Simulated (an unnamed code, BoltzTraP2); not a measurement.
# Carriers in RbGdS2

How do electrons and holes move in RbGdS2? Find the band edges, their curvature and the transport coefficients against doping.

Calculated with the unnamed code; DFT PBEsol+U, scalar-relativistic, plane waves, PAW.

## (1) Set-up

Symmetry: R-3m, No. 166, trigonal system. The conventional cell has a = 4.110 Å, b = 4.110 Å, c = 22.900 Å, α = 90.00°, β = 90.00°, γ = 120.00°. Nearest to Rb lie 6 S at 3.32 Å. Gd has 6 S at 2.81 Å nearest. Nearest to S lie 3 Gd at 2.81 Å and 3 Rb at 3.32 Å. Farther neighbours and most contacts between anions are not listed.

Structure file:

```cif
data_structure
_symmetry_space_group_name_H-M 'P 1'
_symmetry_Int_Tables_number 1
_cell_length_a 7.9937
_cell_length_b 7.9937
_cell_length_c 7.9937
_cell_angle_alpha 29.794
_cell_angle_beta 29.794
_cell_angle_gamma 29.794
_cell_volume 111.67
loop_
_atom_site_label
_atom_site_type_symbol
_atom_site_fract_x
_atom_site_fract_y
_atom_site_fract_z
_atom_site_occupancy
Rb1 Rb 0.00000 0.00000 0.00000 1
Gd2 Gd 0.50000 0.50000 0.50000 1
S3 S 0.23200 0.23200 0.23200 1
S4 S 0.76800 0.76800 0.76800 1
```

## (2) A first look on a coarse mesh

A cheap first run: it tells metal from semiconductor and sets the mesh and the occupations of what follows.

The input, input.yaml:

```yaml
crystal:
  lattice:
    - [2.055, 1.186455, 7.633333]
    - [-2.055, 1.186455, 7.633333]
    - [0.0, -2.37291, 7.633333]
  atoms:
    - { symbol: Rb, position: [1.0, 0.0, 0.0] }
    - { symbol: Gd, position: [0.5, 0.5, 0.5], spin: 7.0 }
    - { symbol: S, position: [0.232, 0.232, 0.232] }
    - { symbol: S, position: [0.768, 0.768, 0.768] }
kpoints:
  mp_grid: { grid: [6, 6, 6] }
hamiltonian:
  xc: pbesol
  hubbard: { sites: [{ species: Gd, l: f, u_eff: 6.0 }] }
scf:
  occupations: { method: gaussian, width: 0.05 }
output:
  forces: true
  stress: true
  eigenvalues: true
  populations: true
magnetization:
  spin_polarized: true
```

The run is started by

```console
$ dft run input.yaml --threads 2 --pin off --max-ram 5120MiB --backend cpu --events-out ev --progress --plain --runs-dir out
```

Numbers of over 12 decimals in the logs are rounded to 6 here.

Log:

```text
basis.fft_grid_basis auto: the FFT boxes are laid along the combinations [[1, 0, -1], [0, 1, -1], [0, 0, 1]] of the cell's own vectors, 4.110, 4.110 and 7.994 Å long. The dense box has 30×30×54 points. Along the cell's own vectors, as sized, it would have 54×54×54, 3.24 times as many. Of the 12 symmetry operations that the crystal satisfies within crystal.symmetry.tolerance (time reversal apart; of a slab, those that [...]
Rb: projections on atomic orbitals take those of the free atom [Ar 3d10] 4s2 4p6 5s1, of charge +0.00 (hamiltonian.pseudopotentials.projection_atoms); the dataset's partial waves leave at most 2.5e-6 of an orbital's norm unspanned inside its sphere
Gd: projections on atomic orbitals take those of the free atom [Kr 4d10] 4f7 5s2 5p6 5d1 6s2, of charge +0.00 (hamiltonian.pseudopotentials.projection_atoms); the dataset's partial waves leave at most 2.5e-4 of an orbital's norm unspanned inside its sphere
S: projections on atomic orbitals take those of the free atom [Ne] 3s2 3p4, of charge +0.00 (hamiltonian.pseudopotentials.projection_atoms); the dataset's partial waves leave at most 1.6e-7 of an orbital's norm unspanned inside its sphere
Engine: dft, x86_64-unknown-linux-gnu
Pseudopotentials: kind: paw
Pseudopotential: Rb, paw, valence charge 9, recommended cutoff 420 eV (normal), Rb.paw
Pseudopotential: Gd, paw, valence charge 18, recommended cutoff 420 eV (normal), Gd.paw
Pseudopotential: S, paw, valence charge 6, recommended cutoff 420 eV (normal), S.paw
Functional definition: PBEsol
  exchange = pbesol_x
  correlation = pbesol_c
Crystal: 4 atoms, lattice volume = 111.668 Å³
Basis set: ecut = 420 eV, 2197 PW (Γ), FFT grids on a1−a3, a2−a3, a3, exchange–correlation on 60×60×108 points (8 copies of the dense FFT grid, shifted against one another)
Bands: 28, of which v1, the nominal top of the filled ones, is band 20 counted from 1 (19 counted from 0)
Symmetry: 12 space group operations
Space group: R-3m (ITA 166), of the structure as read, at distance tolerance 4.8e-5 Å
Magnetic group: BNS 166.97 (UNI 1327), of the structure as read, at distance tolerance 4.8e-5 Å
k-points: 32 of 216
Non-local potential: Rb, projectors of the file, l = 0: 3, l = 1: 2, l = 2: 2
Non-local potential: Gd, projectors of the file, l = 0: 3, l = 1: 2, l = 2: 2, l = 3: 3
Non-local potential: S, projectors of the file, l = 0: 2, l = 1: 2, l = 2: 2
PAW form: soft (Blöchl's): semilocal exchange-correlation on the pseudo side does not see the compensation charge
PAW frozen core: Rb, regenerated for the run's functional, and the local potential with it (the file was generated under x = pbe(κ = 0.804, μ = 0.219515), c = pbe(β = 0.066725))
PAW frozen core: Gd, regenerated for the run's functional, and the local potential with it (the file was generated under x = pbe(κ = 0.804, μ = 0.219515), c = pbe(β = 0.066725))
PAW frozen core: S, regenerated for the run's functional, and the local potential with it (the file was generated under x = pbe(κ = 0.804, μ = 0.219515), c = pbe(β = 0.066725))
PAW one-centre angular grid: Rb, 110 points (default); XC on 64 Gauss nodes
PAW one-centre angular grid: Gd, 590 points (default); XC on 64 Gauss nodes
PAW one-centre angular grid: S, 110 points (default); XC on 64 Gauss nodes
Initial density: superposition of atomic densities (chi_scale 0.1, normalization cell, long waves kept (reshape's long-wave potential 0.08 eV rms))
Starting moments: Σ|m| = 7 μB on 1 of 4 sites
Initial wavefunctions: pseudopotential atomic-orbital guess
Functional: x = pbesol(κ = 0.804, μ = 0.123457), c = pbesol(β = 0.046)
iter 1 solved again at ethr=1.53e-3 eV; its pass at ethr=3.10e-3 eV (dr2=5.97e-1 eV) is discarded
SCF iter   1: F=—  HF=-14221.350986 eV  |F-HF|=—  |Δ(HF+E_count)|=         —  Δρ=2.34e-2 (↑2.01e-2 ↓2.34e-2)  dr2=6.01e-1  dr2_m=3.33e-1  M=7.000 μB ∫|m|=7.061 μB  β_m=0.30  ethr=1.53e-3  ⟨swp⟩=1.0  Hψ=10443  notcnv=0
Mixer restart at iter 1: flushing history
preconditioner: auto → Resta (q_TF=auto, 2.290 Å⁻¹)  ε∞=4.3  [insulator: Δε(μ)=1.385 eV  Ē_g=10.953 eV  σ=0.050 eV  W_gap=1.00  n_scr=28 (ndim 8)  ℏωp=19.9 eV  f_vac=0.000  D(μ)=0.00/eV (n_scr^D=0)  ε∞_Penn≈4.3]
spin=Collinear: Resta preconditioning applied to the charge; magnetization (m = ρ↑ − ρ↓) channel mixes plain (no charge-response kernel on spin).
SCF iter   2: F=—  HF=-14221.519563 eV  |F-HF|=—  |Δ(HF+E_count)|=   1.69e-1  Δρ=1.94e-2 (↑1.40e-2 ↓1.94e-2)  dr2=3.26e-1  dr2_m=2.05e-1  M=7.000 μB ∫|m|=7.098 μB  β_m=0.65  ethr=1.53e-3  ⟨swp⟩=1.5  Hψ=2037  notcnv=0
SCF iter   3: F=—  HF=-14222.108184 eV  |F-HF|=—  |Δ(HF+E_count)|=   5.89e-1  Δρ=3.67e-3 (↑3.67e-3 ↓1.90e-3)  dr2=2.87e-2  dr2_m=2.46e-3  M=7.000 μB ∫|m|=7.187 μB  β_m=0.62  ethr=8.36e-4  ⟨swp⟩=3.4  Hψ=4452  notcnv=0  defer=35
SCF iter   4: F=—  HF=-14222.076840 eV  |F-HF|=—  |Δ(HF+E_count)|=   3.13e-2  Δρ=1.72e-3 (↑1.72e-3 ↓1.60e-3)  dr2=3.10e-3  dr2_m=1.97e-3  M=7.000 μB ∫|m|=7.188 μB  β_m=0.62  ethr=7.37e-5  ⟨swp⟩=3.5  Hψ=4328  notcnv=0  defer=42
SCF iter   5: F=—  HF=-14222.082185 eV  |F-HF|=—  |Δ(HF+E_count)|=   5.35e-3  Δρ=4.83e-4 (↑4.83e-4 ↓4.56e-4)  dr2=1.10e-3  dr2_m=5.71e-6  M=7.000 μB ∫|m|=7.186 μB  β_m=0.81  ethr=7.95e-6  ⟨swp⟩=2.0  Hψ=3202  notcnv=0  defer=42
SCF iter   6: F=—  HF=-14222.083216 eV  |F-HF|=—  |Δ(HF+E_count)|=   1.03e-3  Δρ=1.24e-4 (↑1.08e-4 ↓1.24e-4)  dr2=9.43e-5  dr2_m=2.70e-6  M=7.000 μB ∫|m|=7.188 μB  β_m=0.90  ethr=2.82e-6  ⟨swp⟩=2.0  Hψ=3270  notcnv=0  defer=43
SCF iter   7: F=—  HF=-14222.083343 eV  |F-HF|=—  |Δ(HF+E_count)|=   1.27e-4  Δρ=8.47e-5 (↑2.10e-5 ↓8.47e-5)  dr2=1.49e-5  dr2_m=1.52e-6  M=7.000 μB ∫|m|=7.188 μB  β_m=0.95  ethr=2.42e-7  ⟨swp⟩=2.0  Hψ=3041  notcnv=0  defer=43
SCF iter   8: F=—  HF=-14222.083357 eV  |F-HF|=—  |Δ(HF+E_count)|=   1.39e-5  Δρ=1.07e-5 (↑9.78e-6 ↓1.07e-5)  dr2=4.08e-7  dr2_m=2.02e-9  M=7.000 μB ∫|m|=7.188 μB  β_m=0.98  ethr=3.82e-8  ⟨swp⟩=2.0  Hψ=3029  notcnv=0  defer=43
SCF iter   9: F=—  HF=-14222.083357 eV  |F-HF|=—  |Δ(HF+E_count)|=   3.45e-7  Δρ=3.09e-6 (↑2.18e-6 ↓3.09e-6)  dr2=4.33e-8  dr2_m=1.96e-9  M=7.000 μB ∫|m|=7.188 μB  β_m=0.99  ethr=1.05e-9  ⟨swp⟩=2.3  Hψ=2851  notcnv=0  defer=43
iter 10 met the thresholds in force, and the SCF goes on: an eigenvalue changes by 0.60 meV, over its tolerance of 0.50 meV (output.eigenvalues, Limitations)
SCF iter  10: F=-14222.083357 eV  HF=-14222.083357 eV  |F-HF|=6.56e-9  |Δ(HF+E_count)|=   3.75e-8  Δρ=1.65e-6 (↑4.18e-7 ↓1.65e-6)  dr2=5.55e-9  dr2_m=6.77e-10  M=7.000 μB ∫|m|=7.188 μB  β_m=0.99  ethr=1.11e-10  ⟨swp⟩=6.8  Hψ=7735  notcnv=0
SCF iter  11: F=-14222.083357 eV  HF=-14222.083357 eV  |F-HF|=1.46e-11  |Δ(HF+E_count)|=   1.57e-9  Δρ=1.42e-7 (↑1.37e-7 ↓1.42e-7)  dr2=2.07e-10  dr2_m=1.24e-12  M=7.000 μB ∫|m|=7.188 μB  ethr=1.42e-11  ⟨swp⟩=1.2  Hψ=5092  notcnv=0
SCF 1 converged in 11 iterations: F = -14222.083357 eV  dr2 = 2.07e-10
  greatest PAW one-centre occupation: 0.998 electrons in one spin orbital (limit 2), on the Gd atom at site 1 (counted from 0), in its partial waves of l = 0
SCF converged after 11 iterations
an eigenvalue changed by more than its tolerance at an iteration that met the thresholds in force, so the SCF went on 1 time: the last check found none over its tolerance
Magnetization: 7.0000 μB (23.0000 up, 16.0000 down)
Absolute magnetization: 7.1875 μB (∫|ρ↑−ρ↓|, with the PAW one-centre terms)
Spin contamination: 0.0110 ħ² per cell (⟨S²⟩ above its minimum at these occupations)
Per-site moments (μB) at R_I (Å): [(-0.00171484, 1.369076), (6.986274, 1.157143), (-0.038420, 1.157143), (-0.038420, 1.157143)]
Free energy (F): -14222.083357 eV
Harris-Foulkes:  -14222.083357 eV  (|F-HF|=1.46e-11)
Internal energy: -14222.083357 eV  (E = F + TS)
E sigma→0 (E₀):  -14222.083357 eV
Fermi energy:    7.322615 eV
--- Per-component energies (eV) ---
  E_band       = -179.850491
  E_kinetic    = 810.751062
  E_local      = -3649.962809  (includes V_loc(G=0)·N_el)
  E_nonlocal   = 520.554649
  E_hartree    = 1438.898711
  E_xc         = -555.313564
  E_vxc        = -566.189603  (∫ρ·V_xc dr)
  E_hubbard    = 0.112066  (on-site DFT+U / exact-exchange correction)
  E_vhub       = -20.872684  (the Hubbard potential's part of the band-sum identity)
  E_paw        = -10083.084163  (= ΣΔE_a)
  E_vpaw       = -151.928443  (= ΣTr[D̂ρ^β])
  E_aug_tail   = 0.000002  (compensation charges beyond the density's cutoff)
  E_ewald      = -2704.948051
  E_core_change = 0.908740  (= ΣΔE_core)
  E_smearing   = -0.000000  (= −TS)
  E_closure    = 0.000000  (closes the sum)
  Σ components = -14222.083357   (vs F -14222.083357, Δ=0.00e0)
--- Forces (eV/Å), atoms counted from 1 ---
  atom   1  Rb     0.00000000     0.00000000    -0.00000000
  atom   2  Gd     0.00000000     0.00000000    -0.00000000
  atom   3  S      0.00000000    -0.00000000    -0.17899161
  atom   4  S      0.00000000     0.00000000     0.17899161
  max |Σ_I F_I| component: 2.78e-17 eV/Å
--- Stress (GPa, compression-positive) ---
       -1.630598       0.000000       0.000000
        0.000000      -1.630598      -0.000000
        0.000000      -0.000000      -1.533246
  P = ⅓ Tr σ = -1.5981 GPa (-15.981 kbar)
--- Band table (eV; the first three rows and the last of 64) ---
  k-point 0 ↑: bands = [... 16 lower, -0.4889, 3.4251, 4.5822, 4.5822, 6.1359, 6.3680, 6.3680, 9.4208, ... 4 higher]
  k-point 1 ↑: bands = [... 16 lower, -0.4998, 3.7264, 4.4336, 4.6948, 5.3847, 6.0573, 6.1190, 9.2097, ... 4 higher]
  k-point 2 ↑: bands = [... 16 lower, -0.5046, 3.8203, 4.2490, 4.7751, 4.8459, 5.6866, 5.7636, 8.8303, ... 4 higher]
  k-point 31 ↓: bands = [... 16 lower, 10.1585, 10.1585, 10.2265, 10.2526, 10.6645, 10.6645, 10.6711, 10.7673, ... 4 higher]
Occupation matrices written to <dir>
--- Löwdin populations: 4 sites ---
  site symbol       q [e]    m [muB]
     0     Rb      8.2489    -0.0018
     1     Gd     17.3649     7.0885
     2      S      6.6289    -0.0463
     3      S      6.6289    -0.0463
  spilling = 0.003293 (of n_electrons = 39.000000)
```

It took 18 s on 2 threads of Intel Xeon Platinum 8259CL at 2.50GHz (Skylake/Cascade Lake), shared host; peak memory 0.65 GiB; 30 s of CPU time.

Reading the cycles: dr2 is the Hartree energy of the density residual (eV), the measure of convergence; HF is the Harris–Foulkes estimate of the energy, which meets the free energy F at convergence.

Numbers from this step:

| Property | Result |
| --- | --- |
| free energy | -14222.0834 eV |
| magnetization | 7.000 μB |
| absolute magnetization | 7.188 μB |
| site moments | -0.001715, 6.986, -0.03842, -0.03842 μB |
| pressure | -1.598 GPa |
| energy per atom | -3555.5208 eV |
| volume per atom | 27.92 Å³ |
| gap by spin | 1.910, 2.466 eV |
| VBM k | 0, 0, 0 |
| CBM k | 0, -0.5, -0.5 |
| gap on the ground-state mesh | 1.910 eV |
| direct gap on the ground-state mesh | 2.541 eV |

Site moment by atom:

```csv
atom,site moment (μB)
Rb1,0.00
Gd2,6.99
S3,-0.04
S4,-0.04
```

Force by atom:

```csv
atom,x (eV/Å),y (eV/Å),z (eV/Å),size
Rb1,0.000,0.000,0.000,0.000
Gd2,0.000,0.000,0.000,0.000
S3,0.000,0.000,-0.179,0.179
S4,0.000,0.000,0.179,0.179
```

The cell starts stretched (-1.6 GPa), and the mesh shows a gap of 1.91 eV.

## (3) The cell as tabulated

The cell keeps its given size, so that the results do not carry the functional's error in volume. The ions relax in it.

input.yaml, the sections that differ from step 2:

```yaml
crystal:
  lattice:
    - [2.055, 1.186455, 7.633333]
    - [-2.055, 1.186455, 7.633333]
    - [0.0, -2.37291, 7.633333]
  atoms:
    - { symbol: Rb, position: [1.0, 0.0, 0.0] }
    - { symbol: Gd, position: [0.5, 0.5, 0.5], spin: 7.68 }
    - { symbol: S, position: [0.232, 0.232, 0.232] }
    - { symbol: S, position: [0.768, 0.768, 0.768] }
kpoints:
  mp_grid: { grid: [9, 9, 9] }
scf:
  occupations: { method: gaussian, width: 0.02 }
relax:
  adjacent_minimum: "off"
  f_tol: 0.001
  max_steps: 60
# hamiltonian, output, magnetization: as in step 2
```

Log:

```text
Warning: output.stress: scf.convergence.dr2_threshold = 1e-9 eV (the default of a walk held to its f_tol) is looser than the 4e-10 eV advised for a printed stress (1e-10 eV for each atom of the cell: 4). What an SCF threshold leaves in a stress goes as its square root, and in the free energy as the threshold itself, and one threshold admits the most on a small cell: [figures from the program's tests cut] Every solve  [...]
[...]
Crystal: 4 atoms, lattice volume = 111.668 Å³
Basis set: ecut = 420 eV, 2197 PW (Γ), FFT grids on a1−a3, a2−a3, a3, exchange–correlation on 60×60×108 points (8 copies of the dense FFT grid, shifted against one another)
Bands: 29, of which v1, the nominal top of the filled ones, is band 20 counted from 1 (19 counted from 0)
Symmetry: 12 space group operations
[...]
k-points: 85 of 729
[...]
Starting moments: Σ|m| = 7.68 μB on 1 of 4 sites
[...]
SCF iter  12: F=-14222.084638 eV  HF=-14222.084638 eV  |F-HF|=3.64e-12  |Δ(HF+E_count)|=  5.64e-11  Δρ=2.92e-8 (↑2.92e-8 ↓2.67e-8)  dr2=4.87e-12  dr2_m=4.72e-14  M=7.000 μB ∫|m|=7.189 μB  ethr=1.00e-12  ⟨swp⟩=1.0  Hψ=10868  notcnv=0
SCF 1 converged in 12 iterations: F = -14222.084638 eV  dr2 = 4.87e-12
[...]
relax step   1: F+E_penalty+E_count = -14222.08463828 eV  Δ(F+E_penalty+E_count) = +0.000e0 eV  max|allowed force component| = 1.786e-1 eV/Å  Δτ_max = 0.0000 Å  (12 SCF iters, dr2 threshold 1.00e-7 eV, accepted)
[...]
Starting moments: Σ|m| = 7.68 μB on 1 of 4 sites; this step starts from the density that it was given
[...]
SCF iter   5: F=-14222.085231 eV  HF=-14222.085231 eV  |F-HF|=7.72e-8  |Δ(HF+E_count)|=   6.27e-7  Δρ=7.74e-6 (↑7.74e-6 ↓6.74e-6)  dr2=2.64e-7  dr2_m=4.99e-9  M=7.000 μB ∫|m|=7.181 μB  ethr=5.11e-9  ⟨swp⟩=10.2  Hψ=23368  notcnv=0
SCF 2 converged in 5 iterations: F = -14222.085231 eV  dr2 = 2.64e-7
relax step   2: F+E_penalty+E_count = -14222.08523122 eV  Δ(F+E_penalty+E_count) = -5.929e-4 eV  max|allowed force component| = 1.660e-1 eV/Å  Δτ_max = 0.0450 Å  (5 SCF iters, dr2 threshold 1.99e-6 eV, accepted)
SCF iter   1: F=—  HF=-14222.088917 eV  |F-HF|=—  |Δ(HF+E_count)|=         —  Δρ=2.67e-4 (↑2.67e-4 ↓2.42e-4)  dr2=5.47e-4  dr2_m=3.63e-6  M=7.000 μB ∫|m|=7.183 μB  β_m=0.30  ethr=1.40e-5  ⟨swp⟩=3.2  Hψ=13205  notcnv=0  defer=315
[...]
SCF iter   5: F=-14222.088819 eV  HF=-14222.088819 eV  |F-HF|=8.13e-9  |Δ(HF+E_count)|=   9.30e-8  Δρ=4.32e-6 (↑4.32e-6 ↓3.76e-6)  dr2=6.50e-8  dr2_m=1.94e-9  M=7.000 μB ∫|m|=7.184 μB  ethr=1.78e-9  ⟨swp⟩=2.4  Hψ=15312  notcnv=0
SCF 3 converged in 5 iterations: F = -14222.088819 eV  dr2 = 6.50e-8
relax step   3: F+E_penalty+E_count = -14222.08881903 eV  Δ(F+E_penalty+E_count) = -3.588e-3 eV  max|allowed force component| = 5.441e-4 eV/Å  Δτ_max = 0.0217 Å  (5 SCF iters, dr2 threshold 1.72e-6 eV, accepted)
[...]
SCF iter   4: F=-14222.088819 eV  HF=-14222.088819 eV  |F-HF|=3.87e-10  |Δ(HF+E_count)|=   4.69e-9  Δρ=2.18e-7 (↑2.18e-7 ↓2.08e-7)  dr2=4.02e-10  dr2_m=1.36e-12  M=7.000 μB ∫|m|=7.184 μB  ethr=2.56e-12  ⟨swp⟩=3.2  Hψ=18159  notcnv=0
SCF 4 converged in 4 iterations: F = -14222.088819 eV  dr2 = 4.02e-10
relax step   4: F+E_penalty+E_count = -14222.08881904 eV  Δ(F+E_penalty+E_count) = -1.681e-8 eV  max|allowed force component| = 5.351e-4 eV/Å  Δτ_max = 0.0000 Å  (4 SCF iters, accepted)
SCF converged after 4 iterations
Magnetization: 7.0000 μB (23.0000 up, 16.0000 down)
Absolute magnetization: 7.1843 μB (∫|ρ↑−ρ↓|, with the PAW one-centre terms)
[...]
Per-site moments (μB) at R_I (Å): [(-0.00157416, 1.375816), (6.983362, 1.152043), (-0.037827, 1.152043), (-0.037827, 1.152043)]
Free energy (F): -14222.088819 eV
[...]
Internal energy: -14222.088819 eV  (E = F + TS)
E sigma→0 (E₀):  -14222.088819 eV
Fermi energy:    7.367929 eV
[...]
--- Forces (eV/Å), atoms counted from 1 ---
  atom   1  Rb     0.00000000     0.00000000     0.00000000
  atom   2  Gd     0.00000000     0.00000000     0.00000000
  atom   3  S     -0.00000000    -0.00000000    -0.00053514
  atom   4  S      0.00000000     0.00000000     0.00053514
  max |Σ_I F_I| component: 2.31e-18 eV/Å
--- Stress (GPa, compression-positive) ---
       -1.330875       0.000000       0.000000
        0.000000      -1.330875      -0.000000
        0.000000      -0.000000      -1.163527
  P = ⅓ Tr σ = -1.2751 GPa (-12.751 kbar)
--- Band table (eV; the first three rows and the last of 170) ---
  k-point 0 ↑: bands = [... 16 lower, -0.4196, 3.4304, 4.5390, 4.5390, 6.1511, 6.3840, 6.3840, 9.4411, ... 5 higher]
  k-point 1 ↑: bands = [... 16 lower, -0.4256, 3.5773, 4.4672, 4.5964, 5.8490, 6.1622, 6.2223, 9.3610, ... 5 higher]
  k-point 2 ↑: bands = [... 16 lower, -0.4363, 3.8758, 4.3362, 4.7262, 4.9906, 5.9130, 6.0956, 9.1143, ... 5 higher]
  k-point 84 ↓: bands = [... 16 lower, 9.7295, 10.3198, 10.3874, 10.6223, 10.7174, 10.7290, 10.7503, 10.8436, ... 5 higher]
Occupation matrices written to <dir>
--- Relaxed structure (4 steps of the walk, 4 accepted, 0 SCFs on fresh bases) ---
  F+E_penalty+E_count = -14222.08881904 eV   max|allowed force component| = 5.351e-4 eV/Å
  atoms:
    - { symbol: Rb, position: [1.0, -5.551115123125783e-17, 0.0] }
    - { symbol: Gd, position: [0.500000, 0.500000, 0.500000] }
    - { symbol: S, position: [0.230982, 0.230982, 0.230982] }
    - { symbol: S, position: [0.769018, 0.769018, 0.769018] }
--- Löwdin populations: 4 sites ---
  site symbol       q [e]    m [muB]
     0     Rb      8.2488    -0.0017
     1     Gd     17.3794     7.0867
     2      S      6.6220    -0.0455
     3      S      6.6220    -0.0455
  spilling = 0.003279 (of n_electrons = 39.000000)
```

The job ended after 87 s (2 threads; peak memory 0.97 GiB).

The steps of the relaxation:

```csv
step,energy less that of the first step (eV),largest force component (eV/Å)
1,0.0000,0.1786
2,-0.0006,0.1660
3,-0.0042,0.0005
4,-0.0042,0.0005
```

The run keeps the 12 symmetry operations that it works with, so distortions that break them were not tested.

The atoms that moved most (Å):

```csv
atom,dx,dy,dz,length
S3,0.000,0.000,-0.023,0.023
S4,0.000,0.000,0.023,0.023
```

Final coordinates:

```cif
data_structure
_symmetry_space_group_name_H-M 'P 1'
_symmetry_Int_Tables_number 1
_cell_length_a 7.9937
_cell_length_b 7.9937
_cell_length_c 7.9937
_cell_angle_alpha 29.794
_cell_angle_beta 29.794
_cell_angle_gamma 29.794
_cell_volume 111.67
loop_
_atom_site_label
_atom_site_type_symbol
_atom_site_fract_x
_atom_site_fract_y
_atom_site_fract_z
_atom_site_occupancy
Rb1 Rb 0.00000 0.00000 0.00000 1
Gd2 Gd 0.50000 0.50000 0.50000 1
S3 S 0.23098 0.23098 0.23098 1
S4 S 0.76902 0.76902 0.76902 1
```

This step gave:

| Item | Value |
| --- | --- |
| free energy | -14222.0888 eV |
| absolute magnetization | 7.184 μB |
| site moments | -0.001574, 6.983, -0.03783, -0.03783 μB |
| pressure | -1.275 GPa |
| energy per atom | -3555.5222 eV |
| gap by spin | 1.968, 2.523 eV |
| CBM k | 0.1111, -0.4444, -0.4444 |
| gap on the ground-state mesh | 1.968 eV |
| direct gap on the ground-state mesh | 2.578 eV |

The relaxation ends 1.0 meV an atom lower, with a largest force component of 5.3e-4 eV/Å.

[end of part 1 of 3]

[Launcher and loader lines and one remark on files are left out of these logs.]

[Logs are printed without paths, hosts, clocks, repeated set-up lines and the standing remarks that a program may print on its own settings, such as how far it seeks lower states.]

[Hosts, paths, dates, database ids (printed as entryN), source tags and the programs' standing remarks are cut or masked in the printed files.]
